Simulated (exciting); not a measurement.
# F K-edge absorption of MgF2, all-electron BSE, part 2 of 2

Wanted: the near-edge spectrum and the bound core excitons at the F K edge of MgF2.

exciting sodium; X-ray absorption, core-level Bethe-Salpeter equation, exchange and statically screened direct term, Tamm-Dancoff, all-electron LAPW+lo LDA.

So far. Step 5 (Independent particles): Maxima (height): 5.3 eV (0.42), 8.4 eV (0.85), 10.5 eV (0.57) and 18.5 eV (0.28). The spectrum differs from the singlet run by 96 % r.m.s. Moving the earlier curve by +6.4 eV leaves 35 %. The highest maximum lies at 8.4 eV (0.85), against 0.2 eV (1.00). Step 6 (Exchange alone): Maxima (height): 5.3 eV (0.41), 8.4 eV (0.85), 10.5 eV (0.58) and 18.5 eV (0.28). Against the independent-particle run the r.m.s. difference is 2 %.

## Step 8: Coarser mesh

Changed against the first singlet run: k mesh from 3×3×5 to 2×2×3.

File input.xml:

```
<input>
  <title>MgF2</title>
  <structure speciespath="." autormt="false" epslat="1.0e-5">
    <crystal>
      <basevect>8.7758408780 0.0000000000 0.0000000000</basevect>
      <basevect>0.0000000000 8.9477643813 0.0000000000</basevect>
      <basevect>0.0000000000 0.0000000000 5.8436567859</basevect>
    </crystal>
    <species speciesfile="Mg.xml" rmt="2.141">
      <atom coord="0.0000000000 0.0000000000 0.0000000000"/>
      <atom coord="0.5000000000 0.5000000000 0.5000000000"/>
    </species>
    <species speciesfile="F.xml" rmt="1.552">
      <atom coord="0.7141680000 0.6798160000 0.0000000000"/>
      <atom coord="0.2858320000 0.3201840000 0.0000000000"/>
      <atom coord="0.2141680000 0.8201840000 0.5000000000"/>
      <atom coord="0.7858320000 0.1798160000 0.5000000000"/>
    </species>
  </structure>
  <groundstate do="skip" xctype="LDA_PW" ngridk="4 3 5" rgkmax="7" gmaxvr="14" nempty="8" swidth="0.001" maxscl="100" epsengy="1e-5"/>
  <xs xstype="BSE" ngridk="2 2 3" ngridq="2 2 3" vkloff="0.097 0.273 0.493" rgkmax="7" nempty="29" gqmax="3" lmaxapwwf="5" lmaxemat="2" broad="0.01654" tevout="true">
    <energywindow intv="23.567 25.184" points="439"/>
    <screening screentype="full" nempty="50"/>
    <BSE xas="true" xasspecies="2" xasatom="1" xasedge="K" bsetype="singlet" nstlxas="1 25"/>
    <qpointset>
      <qpoint>0 0 0</qpoint>
    </qpointset>
    <plan>
      <doonly task="xsgeneigvec"/>
      <doonly task="writepmatxs"/>
      <doonly task="scrgeneigvec"/>
      <doonly task="scrwritepmat"/>
      <doonly task="screen"/>
      <doonly task="scrcoulint"/>
      <doonly task="exccoulint"/>
    </plan>
  </xs>
</input>
```

File input.xml for the last start (plan only):

```
  <plan>
    <doonly task="bse"/>
  </plan>
```

Launch:

```console
> OMP_NUM_THREADS=1 mpirun -n 2 exciting
> OMP_NUM_THREADS=2 exciting
```

Numbers of over 12 decimals in the logs are rounded to 6 here.

The program printed:

```text
| EXCITING SODIUM started for task xsgeneigvec ( 301)                          =
One-shot GS runs for BSE calculations
One-shot GS runs for k+qmt/2 grids
Info(xsgeneigvec): Generating eigenvectors for Q-point      1
Info(xsgeneigvec): Generation of eigenvectors finished
| EXCITING SODIUM started for task writepmatxs ( 320)                          =
Info(writepmatxs): Momentum matrix elements finished
| EXCITING SODIUM started for task scrgeneigvec ( 401)                         =
One-shot GS runs for BSE calculations
One-shot GS runs for k+qmt/2 grids
[...]
Info(setup_bse_block): Setting up RR part of hamiltonian
Info(setup_bse_block): Singlet spin state
Info(bse): Diagonalizing RR Hamiltonian (TDA)
Info(bse): Invoking Lapack routine ZHEEVR
       600 eigen solutions found in the interval:
         i1=       1 i2=     600
Info(bse): Writing excition energies and oscillator strengths to text file.
Info(makespectrum_dist): Making spectrum using formula for coupling with time reversed AR basis.
Info(makespectrum_dist): Using formalism for vanishing momentum transfer.
Info(writederived): Writing quantities derived from the macroscopic dielectric function.
Info(bselauncher): Spectrum finished for iqmt=  1
Info(bselauncher): All done for BSE type singlet
```

It took 4.1 min on 2 MPI ranks of Arm Neoverse V1, shared host.

Wall time by task: xsgeneigvec 8.6 s, writepmatxs 5 s, scrgeneigvec 8.2 s, scrwritepmat 4 s, screen 67 s, scrcoulint 39 s, exccoulint 1.9 min, bse 0.8 s.

These settings are cheaper. Against the singlet run the r.m.s. difference is 11 %. The highest maximum lies at 0.8 eV (1.01), against 0.2 eV (1.00). The first bright state moves from -0.75 to -0.91 eV. The lowest bare transition of this run lies at 0.99 eV, against 0.40. A coarse mesh samples few band energies, and it inflates the long-range part of the attraction.

```csv
E (eV),first run,this run
-4.0,0.03,0.03
-3.0,0.05,0.05
-2.0,0.10,0.11
-1.0,0.34,0.40
0.0,0.96,0.80
1.0,0.84,0.98
2.0,0.77,0.71
3.0,0.68,0.70
4.0,0.53,0.57
5.0,0.52,0.59
6.0,0.34,0.30
7.0,0.20,0.21
8.0,0.20,0.22
9.0,0.15,0.14
10.0,0.12,0.13
11.0,0.13,0.13
12.0,0.11,0.11
13.0,0.10,0.12
14.0,0.14,0.12
15.0,0.18,0.21
16.0,0.23,0.23
17.0,0.18,0.21
18.0,0.18,0.15
19.0,0.17,0.20
```

## Step 9: The levels of theory side by side

```csv
level,curve passes 0.15 (eV),highest maximum (eV),its height
IP,2.7,8.4,0.85
RPA,2.8,8.4,0.85
singlet,-1.5,0.2,1.00
```

```csv
E (eV),IP,RPA,singlet
-4.0,0.01,0.01,0.03
-3.0,0.01,0.01,0.05
-2.0,0.01,0.01,0.10
-1.0,0.01,0.01,0.34
0.0,0.02,0.02,0.96
1.0,0.05,0.05,0.84
2.0,0.11,0.11,0.77
3.0,0.18,0.18,0.68
4.0,0.25,0.24,0.53
5.0,0.39,0.38,0.52
6.0,0.41,0.40,0.34
7.0,0.56,0.55,0.20
8.0,0.77,0.76,0.20
9.0,0.68,0.69,0.15
10.0,0.52,0.53,0.12
11.0,0.47,0.48,0.13
12.0,0.25,0.25,0.11
13.0,0.21,0.21,0.10
14.0,0.22,0.22,0.14
15.0,0.16,0.17,0.18
16.0,0.19,0.19,0.23
17.0,0.22,0.22,0.18
18.0,0.27,0.27,0.18
19.0,0.27,0.27,0.17
```

## Step 10: What came out

* absorber and edge: F K, atom 3
* surroundings: nearest neighbours 3 Mg at 2.02 Å and 1 F at 2.62 Å (site symmetry m)
* first bright state: -0.75 eV from the Kohn–Sham onset, on this mesh
* highest maximum: 0.2 eV
* cost of the BSE run: 20 min on 2 MPI ranks of Arm Neoverse V1, shared host; the last task ran on as many threads

Is a core exciton bound? Yes on this mesh: the first bright state (over 5 % of the brightest) lies at -0.75 eV from the Kohn–Sham onset and at -1.16 eV from the lowest bare transition of its own mesh; weaker or dark states reach down to -1.94 eV. Exchange alone changes the independent-particle spectrum by 1.8 % r.m.s. With 45 k points the binding energies are rough, and fine structure above the first lines is partly noise of the mesh. The kernel cutoff is low for a compact core orbital, so the effect of exchange is a lower bound. The zero comes from the unshifted 4×3×5 ground-state mesh; it is exact only where the band minimum lies on that mesh. The Kohn–Sham onset, 653 eV, is no photon energy: the scale needs a rigid shift. Bands and screening come from semilocal DFT, whose small gap overscreens. Vibrations and energy-dependent lifetimes are left out. The structure is a Materials Project entry, computed there, and may be a hypothetical form.

[Banner, clock and machine lines of the logs are left out without a mark of their own.]

[Logs are printed without paths, hosts, clocks, repeated set-up lines and the standing remarks that a program may print on its own settings, such as how far it seeks lower states.]

[Hosts, paths, dates, database ids (printed as entryN), source tags and the programs' standing remarks are cut or masked in the printed files.]
